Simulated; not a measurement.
# H_O in Li2O (Fm-3m), charge +1, part 2 of 2

Wanted: the geometry of H_O at charge +1 in Li2O (Fm-3m), and the states that it brings. We take a cell of 81 host atoms with 1 O taken out and 1 H put in.

Plane-wave PAW DFT, PBEsol and r2SCAN; relaxation and single points of a defect supercell at fixed charge in a uniform background.

So far. Step 3 (Single point on the relaxed structure): Under PBEsol at the first k-point of a 2×2×2 shifted mesh, the highest filled state is spread over 29 of 81 atoms, and the lowest empty one, 5.30 eV above it, is spread over 32 of 81 atoms.

### Step 3. Single point on the relaxed structure (continued)

ELF in the ac plane at fractional y = 0.333, through the centre, with atoms of O and H within 0.45 Å of it. It is the smooth field of the valence electrons, not physical close to the nuclei.

Ten even steps from '_' (0.21 × 1e-1) to '@' (9.99 × 1e-1), each cell a mean:
```
++####++..__--####++##%%++..__--####++##%%++____--####
%%%%##++..____--##%%%%##++..____--##%%%%##**..____--##
++****==..______::++****++..______--++****==..______::
__......____________........________......____________
..________..------..________..::--::..________..------
**--______::**####**--______::##@@@@##--______::**####
####--____::##%%######==____::%%@@@@@@%%==____--##%%##
==####--__::**##++==####==....##@@@@@@@@%%--__--**##++
++####++____--####++##%%++..__--%%@@@@@@@@**__..==####
##%%##++..____--**##%%##++..____--%%@@@@@@**______--**
++****==________::++****==________::++####==________::
__......____________......____________....____________
..________..------..________..----==::________::------
**--______::**####**--______--**####**--______--**####
####--____--##%%######--____--##%%######--____--##%%##
==####--__::**##++==####--__::**%%++==####--__::**##++
++####++..__--####++##%%++..__--####++##%%++..__--####
##%%##++..____--**##%%##++..____--**##%%##**..____--##
++****==________::++****==..______::++****==________::
__....______________......____________....____________
..________..------..________..------..________..------
**--______::**####**--______::**####**--______--**####
####--____::##%%######--____--##%%######--____--##%%##
==####--__::**##++==####--__::**%%++==####--__::**##++
```
Columns run along a (9.7 Å), rows up along c (9.7 Å). Atoms in or near the plane, at fractional coordinates: O at (0.00, 0.00), O at (0.00, 0.33), O at (0.00, 0.67), O at (0.33, 0.00), O at (0.33, 0.33), O at (0.33, 0.67), O at (0.67, 0.00), O at (0.67, 0.33), H at (0.67, 0.67).

### Step 4. Single point, r2SCAN

r2SCAN on the same structure is run to see how far the result rests on the functional, though not on the errors that semilocal functionals share; the sampling changes too, to one point at (¼, ¼, ¼), so differences hold both changes. This run also reports how far each state near the gap is spread.

The sampling is now one point at (¼, ¼, ¼).

The input, qp1.r2scan/input.yaml:

```yaml
crystal:
  checkpoint: "../qp1.relax.run"
  host: checkpoint
total_charge: 1
basis:
  ecutwfc: 500
  xc_grid: 2
hamiltonian:
  xc: r2scan
  pseudopotentials: { kind: paw, paw: { folder: soft_1 } }
kpoints:
  mp_grid: { grid: [1, 1, 1], shift: [0.25, 0.25, 0.25] }
scf:
  occupations: { method: fermi_dirac, width: 0.01 }
  max_iter: 80
output:
  forces: true
  eigenvalues: true
  charged_corrections:
    epsilon: 2.94
    static_epsilon: 7.44
    defect_position: [0.666667, 0.333333, 0.666667]
  eigenstates: { localisation: true }
  populations: true
  band_densities: [{ bands: [v1, v1] }, { bands: [c1, c1] }]
  write_density: true
  write_potential: true
  volumetric_format: npy
  elf: true
checkpoint:
  write: "../qp1.r2scan.run"
  compress: false
  write_wavefunctions: false
  write_every: 100000
```

The run is started by

```sh
dft run input.yaml --threads 4 --pin off --max-ram 7536MiB --backend cpu --events-out ev --progress --plain --runs-dir out
```

Elapsed: 29 s, on 4 threads of Arm Neoverse V1, shared host; peak memory 1.5 GiB; 1.9 min of CPU time.

Under r2SCAN at one point at (¼, ¼, ¼) the largest force component on this structure is 0.02 eV/Å.

Under r2SCAN at one point at (¼, ¼, ¼), the highest filled state is spread over 29 of 81 atoms, and the lowest empty one, 6.08 eV above it, is spread over 27 of 81 atoms.

Smooth density of the highest filled band in the ac plane at fractional y = 0.333, through the centre, with atoms of O and H within 0.45 Å of it.

Ten steps, logarithmic in the rise over the least value, from '0' (0.00 × 1e-2 Å⁻³) to '9' (7.53 × 1e-2 Å⁻³), each cell a mean:
```
996310014663100135886310136
676420001343200001466310012
244310000012110000133210000
012100010000100000011100000
000001232100000000000001222
310001455310000000000002455
620001478620000000000002478
952000258952100000000001258
985200025985210000000000025
675310003675310000000000013
344200001244210000000000001
011100100011100000000000000
000001332000001221000001110
100012465310002454200001232
310002589621002478521001246
741001379973101369974100147
763100136996310135886310014
343100013676420001465310001
011100001344310000133210000
000000000012100000001000110
100000010000001221000001332
310000222100002443100012455
621000245310002477421002589
963100147741001379963101379
```
Columns run along a (9.7 Å), rows up along c (9.7 Å). Atoms in or near the plane, at fractional coordinates: O at (0.00, 0.00), O at (0.00, 0.33), O at (0.00, 0.67), O at (0.33, 0.00), O at (0.33, 0.33), O at (0.33, 0.67), O at (0.67, 0.00), O at (0.67, 0.33), H at (0.67, 0.67).

From the caveats of place-levels on the PBEsol run of this state at a 2×2×2 shifted mesh, each cut to its opening words:

- charge +1: it parts from the run at its places by a charge that spreads by about 2.3 Å along one vector (1.4 Å or more is wide), by its potential at epsilon 2.94, taken [...]
- charge +1: its displacements don't fall off away from the defect: farther atoms stand 0.014 Å off the host's places

### Step 5. Outcome

```yaml
charge: +1
total_moment: none, the run has no spin polarisation
energy_gained_in_the_first_finished_relaxation_of_this_state_as_set_up: 1.65 eV, from the randomly displaced start
largest_displacement_from_the_ideal_sites_pbesol: 0.15 Å
neighbours_of_h72_pbesol: Li 2.13, Li 2.13, Li 2.13, Li 2.13, Li 2.13, Li 2.13, Li 2.13, Li 2.13 Å
move_of_h72_off_its_site: 0.00 Å
highest_filled_state_at_the_first_k_point_pbesol_2x2x2_shifted_mesh: spread over 29 of 81 atoms
lowest_empty_state_at_the_first_k_point_pbesol_2x2x2_shifted_mesh: 5.30 eV above it, spread over 32 of 81 atoms
highest_filled_state_at_the_first_k_point_r2scan_one_point_at: spread over 29 of 81 atoms
lowest_empty_state_at_the_first_k_point_r2scan_one_point_at: 6.08 eV above it, spread over 27 of 81 atoms
```

At charge +1 the cell relaxes by 1.65 eV from its start (a figure that depends in part on that start) in its first finished relaxation; after the last one (PBEsol) atoms stand up to 0.15 Å from the ideal sites; at the first k-point (PBEsol, 2×2×2 shifted mesh) the highest filled state is spread over 29 of 81 atoms and the lowest empty one lies 5.30 eV above it. place-levels (PBEsol) holds charge +1 at 0 μB, and puts (+2/+1) at 0.00 eV (with band filling) and (+1/0) at 4.68 eV (no change of the lowest state) above the valence top, with a gap of 4.88 eV. The energy fell by 1.652 eV from the randomly displaced start; against the sites as typed, Li31 ends farthest off, by 0.15 Å, once the mean shift is taken out. Against a neutral run at the same places, place-levels reads the difference in charge as wide (2.28 Å where it is widest against the cell, wide from 1.37 Å); the carrier so read can be that of either run. What this leaves open (PBEsol results): PBEsol makes the gap too small and tends to spread out bound carriers.

[Logs are printed without paths, hosts, clocks, repeated set-up lines and the standing remarks that a program may print on its own settings, such as how far it seeks lower states.]

[Hosts, paths, dates, database ids (printed as entryN), source tags and the programs' standing remarks are cut or masked in the printed files.]

[A defect's name tells the site on which it was built; relaxed atoms can leave that site.]

[For some hosts the program warned that the k-mesh of the response run may be too coarse for force constants and the static dielectric constant; such warnings are not shown here.]
